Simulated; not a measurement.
# Li2HN (R3m): phonons and vibrational spectra, part 2 of 2

Aim: the phonons of Li2HN (R3m) at a cell relaxed beforehand at this level. After the zone centre comes a 3×3×3 q mesh on a 9×9×9 k mesh.

DFT LDA, scalar-relativistic, plane waves, PAW; PAW set soft_1.

So far. Step 2 (Linear response at the zone centre): Before it was imposed, the acoustic sum rule was missed by 8.5e-5 eV/Å² and the charge sum rule by 7.6e-4 e. Small misses are needed for a sound result but don't prove that mesh and cutoff are converged. The lowest optical mode is imaginary, 363.6i cm⁻¹, so the energy falls along it.

## 3. The dispersion

Stability and thermal properties need the whole zone. Linear response on a 3×3×3 q mesh gives force constants as far as a supercell of that size would, and the tensors from the zone-centre run are typed in so that the long-range dipole term is interpolated apart.

Input file input.yaml:

```yaml
crystal:
  lattice:
    - [1.7489187373, 1.0097387038, 2.928737337]
    - [-1.7489187373, 1.0097387038, 2.928737337]
    - [0.0, -2.0194774076, 2.928737337]
  atoms:
    - { symbol: Li, position: [0.2836657186, 0.2836657186, 0.2836657186] }
    - { symbol: Li, position: [0.7455720293, 0.7455720293, 0.7455720293] }
    - { symbol: H, position: [0.0904238039, 0.0904238039, 0.0904238039] }
    - { symbol: "N", position: [0.9733374482, 0.9733374482, 0.9733374482] }
kpoints:
  mp_grid: { grid: [9, 9, 9] }
hamiltonian:
  xc: lda
  pseudopotentials: { kind: paw, paw: { folder: soft_1 }, xc_functional: pbe }
scf:
  occupations: { method: fixed }
output:
  eigenvalues: true
phonons:
  method: dfpt
  qmesh: [3, 3, 3]
  temperatures: { t_max: 1000, t_step: 50 }
  qpath:
    path:
      - [[0.0, 0.0, 0.0], [-0.5, -0.5, -0.5], [-0.5, -0.24591058, -0.75408942]]
      - [[-0.24591058, 0.24591058, -0.5], [0.0, 0.0, -0.5], [0.0, 0.0, 0.0], [0.0, 0.37295529, -0.37295529]]
      - [[-0.37295529, 0.0, -0.62704471], [-0.5, 0.0, -0.5], [0.0, 0.0, 0.0]]
    npoints: 10
  non_analytic_term:
    high_frequency_dielectric_tensor: [[3.5187, 0.0, 0.0], [0.0, 3.5187, 0.0], [0.0, 0.0, 3.8385]]
    born_effective_charges:
      - { species: Li, tensor: [[0.7507, 0.0, 0.0], [0.0, 0.7507, 0.0], [0.0, 0.0, 1.0412]] }
      - { species: Li, tensor: [[0.8714, 0.0, 0.0], [0.0, 0.8714, 0.0], [0.0, 0.0, 1.0262]] }
      - { species: H, tensor: [[0.2517, 0.0, 0.0], [0.0, 0.2517, 0.0], [0.0, 0.0, -0.3418]] }
      - { species: "N", tensor: [[-1.8737, 0.0, 0.0], [0.0, -1.8737, 0.0], [0.0, 0.0, -1.7256]] }
    source: "zone-centre run at this cell"
```

Command:

```bash
$ dft run input.yaml --threads 4 --pin off --max-ram 10240MiB --backend cpu --events-out ev --progress --plain --runs-dir out
```

Numbers of over 12 decimals in the logs are rounded to 6 here.

Output:

```text
Warning: phonons: the dynamical matrix that this run interpolates holds no multipole term above the dipole-dipole one, and a site of this crystal is no centre of inversion, so its interpolated transverse optical and acoustic branches and sound speeds can stay off near Gamma, and the density of states and the thermodynamics with them. What a run solves at a wave vector of phonons.qpoints, Gamma apart, where the deck admits one, is free of this, and under fd what a larger phonons.supercell samples
[...]
Crystal: 4 atoms, lattice volume = 31.032 Å³
Basis set: ecut = 420 eV, 609 PW (Γ), exchange–correlation on 48×48×48 points (8 copies of the dense FFT grid, shifted against one another)
Bands: 10, of which v1, the nominal top of the filled ones, is band 6 counted from 1 (5 counted from 0)
Symmetry: 6 space group operations
k-points: 85 of 729 (time reversal used)
[...]
SCF iter   1: F=—  HF=-795.333308 eV  |F-HF|=—  |Δ(HF+E_count)|=         —  Δρ=7.27e-2  dr2=2.09e0  ethr=3.10e-3  ⟨swp⟩=3.8  Hψ=4101  notcnv=0  defer=167
[...]
SCF iter   9: F=-794.788038 eV  HF=-794.788038 eV  |F-HF|=9.09e-13  |Δ(HF+E_count)|=  7.28e-12  Δρ=1.04e-7  dr2=1.98e-12  ethr=1.00e-12  ⟨swp⟩=6.1  Hψ=3882  notcnv=0
SCF 1 converged in 9 iterations: F = -794.788038 eV  dr2 = 1.98e-12
[...]
NSCF: frozen V_eff on 85 k-points
[...]
DFPT response loops at q = (0, 0, 0) (fractional): preconditioner auto → none (the input reference at scf.mixing.eps_inf says where Resta's filter doesn't serve); β = 0.50; Broyden in place of MSR1
[...]
SCF converged after 9 iterations
Free energy (F): -794.788038 eV
[...]
Internal energy: -794.788038 eV  (E = F + TS)
E sigma→0 (E₀):  -794.788038 eV
Fermi energy:    3.066248 eV
[...]
--- Band table (eV; the first three rows and the last of 85) ---
[...]
--- Phonons (Γ-DFPT): 8 representative perturbations + reference (Σ response iterations 25) ---
  ASR residual: 8.651e-5 → 0.000e0 eV/Å²; symmetrization residual: 2.819e-7 eV/Å²
  ASR residual per site (eV/Å²): 1.06e-5 4.99e-6 1.35e-5 8.65e-5
[...]
--- Phonons (arbitrary-q DFPT): 6 irreducible q on the 3×3×3 mesh ---
  q = [0.0000, 0.0000, 0.0000] (star 1, of the zone-centre solve; hermiticity 1.36e-8, symmetrization 3.67e-14): -363.59 -363.59 -0.00 -0.00 0.00 371.64 440.06 440.06 478.58 551.82 551.82 3448.55
  q = [0.0000, 0.0000, 0.3333] (star 6, 12 solved perturbations on 405 of 729 k-point pairs; hermiticity 1.86e-8, symmetrization 4.78e-15): -380.09 -368.59 195.94 247.89 304.37 355.61 443.20 467.48 535.95 548.73 599.43 3451.85
  q = [0.0000, 0.3333, 0.3333] (star 6, 8 solved perturbations in 4536 linear systems a pass and spin channel, the states on 729 of 729 k-point pairs; hermiticity 1.57e-8, symmetrization 2.33e-12): -473.85 -295.23 173.04 199.67 309.67 373.82 384.94 420.90 514.77 591.26 688.44 3455.29
[...]
sum rule: each row above includes the acoustic sum rule's correction from the zone centre's row sums; it moved no ω² by more than (1.91 cm⁻¹)²
  mesh force constants: q→R imaginary residual 6.41e-16; ASR residual 8.651e-5 → 0.000e0 eV/Å²; symmetrization residual 7.105e-15 eV/Å²
  interpolated dispersion: 74 rows × 12 modes
  density of states and harmonic sums: on the 21×21×21 q-mesh, interpolated from the force constants of a 3×3×3 supercell (with the dipole–dipole term of supplied tensors)
  largest difference from the sums on the solved wave vectors: F 1.78e-2 eV, S 2.75e-5 and C_V 9.43e-6 eV/K
  zero-point energy: 0.442331 eV/cell   skipped modes (ω ≤ 0): 1785, of them read as no rigid motion or as one in doubt: 1782 (2.000e0 modes/cell left out, lowest -503.41 cm⁻¹)   left out of the sums: 1.67e-1 of the cell's modes: C_V's classical limit lies that fraction below 3 k_B per atom; for a crystal, a wire or a layer, F and S can be off by more, and a phonons.interpolated_qmesh denser along its periods is the remedy for the sampling
```

It took 85 s on 4 threads of Intel Xeon Platinum 8375C at 2.90GHz (Ice Lake), shared host; peak memory 1 GiB.

Numbers from this step:

| Quantity | Value |
| --- | --- |
| sum-rule residual before enforcement | 8.65e-5 eV/Å² |
| lowest frequency on the path | -503.8 cm⁻¹ |
| highest frequency on the path or at a solved wavevector | 3461 cm⁻¹ |
| lowest mode on the q mesh (acoustic modes at Γ apart) | -473.9 cm⁻¹ |

Frequencies (cm⁻¹) solved at each irreducible wavevector; negative means imaginary. Frequencies by wavevector, by row:

```tsv
q in reciprocal lattice units	star	mode 1	mode 2	mode 3	mode 4	mode 10	mode 11	mode 12
0 0 0	1	-363.6	-363.6	0	0	551.8	551.8	3449
0 0 0.3333	6	-380.1	-368.6	195.9	247.9	548.7	599.4	3452
0 0.3333 0.3333	6	-473.9	-295.2	173	199.7	591.3	688.4	3455
0 0.3333 -0.3333	6	-468	-289.8	213.3	267.3	574.3	660.9	3455
0.3333 0.3333 0.3333	2	-443.7	-443.7	144	144	530	581	3459
0.3333 0.3333 -0.3333	6	-459.4	-400.1	229.2	246.3	577	613.2	3458
```

Interpolated from a 3×3×3 q mesh, with the LO-TO term (at Γ the limit along the path; where Γ stands inside the path, tables give the limit on arrival). Phonon branches along the path, in cm⁻¹:

```tsv
point	branch 1	branch 2	branch 3	branch 4	branch 9	branch 10	branch 11	branch 12
Γ	-364	-364	0	0	552	552	658	3452
halfway	-425	-425	127	127	536	536	608	3457
T	-458	-458	156	156	528	528	544	3461
halfway	-470	-426	193	247	527	582	589	3460
H2	-483	-326	190	259	511	609	642	3457
jump to H0	-483	-326	190	259	511	609	642	3457
halfway	-452	-310	222	264	510	583	632	3454
L	-396	-388	220	288	533	549	577	3453
halfway	-373	-343	169	204	537	550	612	3451
Γ	-364	-280	0	0	535	552	622	3449
halfway	-390	-314	153	244	539	588	595	3451
S0	-485	-282	216	249	514	581	681	3456
jump to S2	-485	-282	216	249	514	581	681	3456
halfway	-500	-279	204	236	519	590	708	3457
F	-504	-281	206	220	521	593	718	3457
halfway	-441	-304	136	159	517	586	660	3453
Γ	-364	-307	0	0	542	552	631	3450
```

The phonon density of states has structure finer than the step of the table below, so its rows give means over 200 cm⁻¹, whole bins alone (the curve runs from -525 to 3475 cm⁻¹). Peaks (cm⁻¹: height): -475.0: 0.0106, 425.0: 0.0288, 575.0: 0.0210.

Tetrahedra on a 21×21×21 mesh, mean over bins of 50 cm-1. Interpolated from a 3×3×3 q mesh. The phonon density of states by wavenumber; means over each step:

```tsv
wavenumber (cm⁻¹)	phonon density of states (1/cm⁻¹/cell)
-400	0.00813
-200	0.00117
0	3.8e-4
200	0.0113
400	0.0194
600	0.0136
800	4.2e-4
1000	0
```

The partial phonon density of states has structure finer than the step of the table below, so its rows give means over 100 cm⁻¹, whole bins alone (the curve runs from -513 to 3575 cm⁻¹). Peaks (cm⁻¹: height): H -461.9: 0.00755, 592.2: 0.00193, 3446.0: 0.0122; Li -333.3: 0.0019, 412.2: 0.0126, 566.5: 0.0157; N 412.2: 0.0123.

Phonopy on the run's constants, 19x19x19 mesh, Gaussian sigma 29.2 cm-1. Interpolated from a 3×3×3 q mesh. Table of partial phonon density of states by wavenumber; means over each step; values in 1/cm⁻¹/cell:

```tsv
wavenumber (cm⁻¹)	H	Li	N
-400	0.00639	0.00172	5.5e-4
-300	0.00393	0.00141	4.8e-4
-200	1.8e-4	6.8e-5	2.1e-5
-100	0	2.5e-8	2.5e-8
0	4.8e-6	6.4e-5	6.6e-5
100	8.2e-5	0.00125	0.00129
200	4.6e-4	0.00731	0.00510
300	6.6e-4	0.00925	0.00657
400	0.00124	0.0115	0.0103
500	0.00114	0.0110	0.00299
600	0.00170	0.0127	0.00156
700	5.9e-4	0.00278	3.1e-4
800	1.1e-5	4.5e-5	1.1e-6
900	0	0	0
1000	0	0	0
1100	0	0	0
1200	0	0	0
1300	0	0	0
1400	0	0	0
1500	0	0	0
1600	0	0	0
1700	0	0	0
1800	0	0	0
1900	0	0	0
2000	0	0	0
2100	0	0	0
2200	0	0	0
2300	0	0	0
2400	0	0	0
2500	0	0	0
2600	0	0	0
2700	0	0	0
2800	0	0	0
2900	0	0	0
3000	0	0	0
3100	0	0	0
3200	0	0	0
3300	7.4e-6	0	3.4e-7
3400	0.00409	1.7e-6	2.5e-4
3500	0.00531	3.5e-6	3.3e-4
```

Symmetry leaves 6 wavevectors to solve. The lowest mode among them, the acoustic zeros apart, lies at q = (0, 0.333, 0.333) and is imaginary, 473.9i cm⁻¹, so the energy falls along it. Between them the interpolated path dips to 504i cm⁻¹.

## 4. Another isotope, element H, natural mass 1.008 amu

An isotope changes the mass and not the force constants, so no new electronic calculation is needed; the shifts show which modes move this element.

The same force constants with the mass of H changed from 1.008 to 2.014 u (phonopy, no LO-TO term). Both lists are sorted by frequency; levels can cross, so a row need not hold one and the same mode. Modes under 3 cm⁻¹ are left out. Isotope shifts, by row, the first 40 of 45 rows:

```tsv
q	rank	natural mass (cm⁻¹)	changed mass (cm⁻¹)
0 0 0	1	-363.6	-281.4
0 0 0	2	-363.6	-281.4
0 0 0	6	371.6	368.7
0 0 0	7	440.1	418.8
0 0 0	8	440.1	418.8
0 0 0	9	478.6	476.5
0 0 0	10	551.8	539.2
0 0 0	11	551.8	539.2
0 0 0	12	3449	2512
0 0 0.3333	1	-380.1	-306.8
0 0 0.3333	2	-368.6	-282.1
0 0 0.3333	3	195.9	189.8
0 0 0.3333	4	247.9	240.2
0 0 0.3333	5	304.4	300.5
0 0 0.3333	6	355.6	351.2
0 0 0.3333	7	443.2	439
0 0 0.3333	8	467.5	442.4
0 0 0.3333	9	536	524.4
0 0 0.3333	10	548.7	526.3
0 0 0.3333	11	599.4	585.6
0 0 0.3333	12	3452	2514
0 0.3333 0.3333	1	-473.9	-354.3
0 0.3333 0.3333	2	-295.2	-234.7
0 0.3333 0.3333	3	173	171.4
0 0.3333 0.3333	4	199.7	196
0 0.3333 0.3333	5	309.7	307.7
0 0.3333 0.3333	6	373.8	361.9
0 0.3333 0.3333	7	384.9	381.1
0 0.3333 0.3333	8	420.9	405.5
0 0.3333 0.3333	9	514.8	510.9
0 0.3333 0.3333	10	591.3	570.4
0 0.3333 0.3333	11	688.4	659.1
0 0.3333 0.3333	12	3455	2516
0 0.3333 -0.3333	1	-468	-359.2
0 0.3333 -0.3333	2	-289.8	-225.7
0 0.3333 -0.3333	3	213.3	211
0 0.3333 -0.3333	4	267.3	264.3
0 0.3333 -0.3333	5	347.1	336
0 0.3333 -0.3333	6	371.1	360.3
0 0.3333 -0.3333	7	394.6	386.9
```

A mode of this element alone would shift by -29.26 %. The highest zone-centre frequency without the field goes from 3448.6 to 2512.5 cm⁻¹ (-27.1 %).

## 5. Another isotope, element Li, natural mass 6.94 amu

The same for Li, from 6.94 to 6.02 u.

The same force constants with the mass of Li changed from 6.940 to 6.015 u (phonopy, no LO-TO term). Both lists are sorted by frequency; levels can cross, so a row need not hold one and the same mode. Modes under 3 cm⁻¹ are left out. Isotope shifts, by row, the first 40 of 45 rows:

```tsv
q	rank	natural mass (cm⁻¹)	changed mass (cm⁻¹)
0 0 0	1	-363.6	-367.3
0 0 0	2	-363.6	-367.3
0 0 0	6	371.6	392.2
0 0 0	7	440.1	456.6
0 0 0	8	440.1	456.6
0 0 0	9	478.6	506.2
0 0 0	10	551.8	587.6
0 0 0	11	551.8	587.6
0 0 0	12	3449	3449
0 0 0.3333	1	-380.1	-388.5
0 0 0.3333	2	-368.6	-374
0 0 0.3333	3	195.9	200.9
0 0 0.3333	4	247.9	251.7
0 0 0.3333	5	304.4	313.4
0 0 0.3333	6	355.6	376.3
0 0 0.3333	7	443.2	467.1
0 0 0.3333	8	467.5	491
0 0 0.3333	9	536	565.9
0 0 0.3333	10	548.7	580.8
0 0 0.3333	11	599.4	632.3
0 0 0.3333	12	3452	3452
0 0.3333 0.3333	1	-473.9	-477.9
0 0.3333 0.3333	2	-295.2	-301.6
0 0.3333 0.3333	3	173	179.6
0 0.3333 0.3333	4	199.7	209.9
0 0.3333 0.3333	5	309.7	326.5
0 0.3333 0.3333	6	373.8	379.8
0 0.3333 0.3333	7	384.9	398.9
0 0.3333 0.3333	8	420.9	433.3
0 0.3333 0.3333	9	514.8	549.2
0 0.3333 0.3333	10	591.3	629
0 0.3333 0.3333	11	688.4	725.8
0 0.3333 0.3333	12	3455	3455
0 0.3333 -0.3333	1	-468	-474.7
0 0.3333 -0.3333	2	-289.8	-294.5
0 0.3333 -0.3333	3	213.3	226
0 0.3333 -0.3333	4	267.3	278.6
0 0.3333 -0.3333	5	347.1	359.5
0 0.3333 -0.3333	6	371.1	384
0 0.3333 -0.3333	7	394.6	404.2
```

A mode of this element alone would shift by +7.41 %. The highest zone-centre frequency without the field goes from 3448.6 to 3448.7 cm⁻¹ (+0.0 %).

## 6. Isotope substitution, element N, natural mass 14.007 amu

The same for N, from 14.01 to 15.00 u.

The same force constants with the mass of N changed from 14.007 to 15.000 u (phonopy, no LO-TO term). Both lists are sorted by frequency; levels can cross, so a row need not hold one and the same mode. Modes under 3 cm⁻¹ are left out. Isotope shifts, by row, the first 40 of 45 rows:

```tsv
q	rank	natural mass (cm⁻¹)	changed mass (cm⁻¹)
0 0 0	1	-363.6	-362.1
0 0 0	2	-363.6	-362.1
0 0 0	6	371.6	368.7
0 0 0	7	440.1	434.7
0 0 0	8	440.1	434.7
0 0 0	9	478.6	475
0 0 0	10	551.8	551.3
0 0 0	11	551.8	551.3
0 0 0	12	3449	3442
0 0 0.3333	1	-380.1	-379
0 0 0.3333	2	-368.6	-368.2
0 0 0.3333	3	195.9	192.2
0 0 0.3333	4	247.9	241.9
0 0 0.3333	5	304.4	298.8
0 0 0.3333	6	355.6	353.4
0 0 0.3333	7	443.2	439.4
0 0 0.3333	8	467.5	464.5
0 0 0.3333	9	536	532.3
0 0 0.3333	10	548.7	548.4
0 0 0.3333	11	599.4	596
0 0 0.3333	12	3452	3445
0 0.3333 0.3333	1	-473.9	-473.1
0 0.3333 0.3333	2	-295.2	-294.5
0 0.3333 0.3333	3	173	170.4
0 0.3333 0.3333	4	199.7	198
0 0.3333 0.3333	5	309.7	307.2
0 0.3333 0.3333	6	373.8	364.7
0 0.3333 0.3333	7	384.9	378.6
0 0.3333 0.3333	8	420.9	413.9
0 0.3333 0.3333	9	514.8	513.4
0 0.3333 0.3333	10	591.3	590.8
0 0.3333 0.3333	11	688.4	686
0 0.3333 0.3333	12	3455	3449
0 0.3333 -0.3333	1	-468	-467.3
0 0.3333 -0.3333	2	-289.8	-289
0 0.3333 -0.3333	3	213.3	212.1
0 0.3333 -0.3333	4	267.3	263.9
0 0.3333 -0.3333	5	347.1	342.9
0 0.3333 -0.3333	6	371.1	364.5
0 0.3333 -0.3333	7	394.6	386.4
```

A mode of this element alone would shift by -3.37 %. The highest zone-centre frequency without the field goes from 3448.6 to 3441.7 cm⁻¹ (-0.2 %).

## 7. Results

| Item | Value |
| --- | --- |
| space group (within 0.01 Å) | R3m |
| volume per atom | 7.76 Å³ |
| gap on the k-mesh | 2.89 eV |
| highest optical mode at the zone centre (no LO-TO term) | 3449 cm⁻¹ |
| top of the zone-centre spectrum with the field | 3452 cm⁻¹ |
| lowest optical zone-centre mode | -364 cm⁻¹ |
| mean high-frequency dielectric constant | 3.63 |
| largest Born charge (third of the trace) | -1.82 e |
| lowest mode on the q mesh (acoustic modes at Γ apart) | -474 cm⁻¹ |
| highest frequency on the path or at a solved wavevector | 3461 cm⁻¹ |
| imaginary modes on the 3×3×3 q mesh | yes |

**Reading.** Modes are clearly imaginary (beyond 10i cm⁻¹) at 6 of the 6 irreducible wavevectors, most at q = (0, 0.333, 0.333) (473.9i cm⁻¹), so this structure is not a minimum of the energy. Without the field, the optical modes at Γ span -364 to 3449 cm⁻¹ (negative means imaginary). The highest mode in this list at Γ, 3448.6 cm⁻¹, is mostly motion of H (94 % of the kinetic energy). With the macroscopic field of the longitudinal modes the top of the zone-centre spectrum lies at 3452 cm⁻¹, against 3449 cm⁻¹ without it. Among the real modes, the strongest infrared line is at 440 cm⁻¹. Averaged over orientations, the strongest Raman line at 532 nm and 300 K is at 3449 cm⁻¹, among the modes without the field; their longitudinal partners can be Raman active too. The program warns that the interpolation holds no quadrupole term, so branches close to Γ can be off in this crystal. The PAW files were made for PBE and serve the other functionals too. These are harmonic frequencies at zero temperature: anharmonic shifts, linewidths and thermal expansion are left out.

[Logs are printed without paths, hosts, clocks, repeated set-up lines and the standing remarks that a program may print on its own settings, such as how far it seeks lower states.]

[Hosts, paths, dates, database ids (printed as entryN), source tags and the programs' standing remarks are cut or masked in the printed files.]
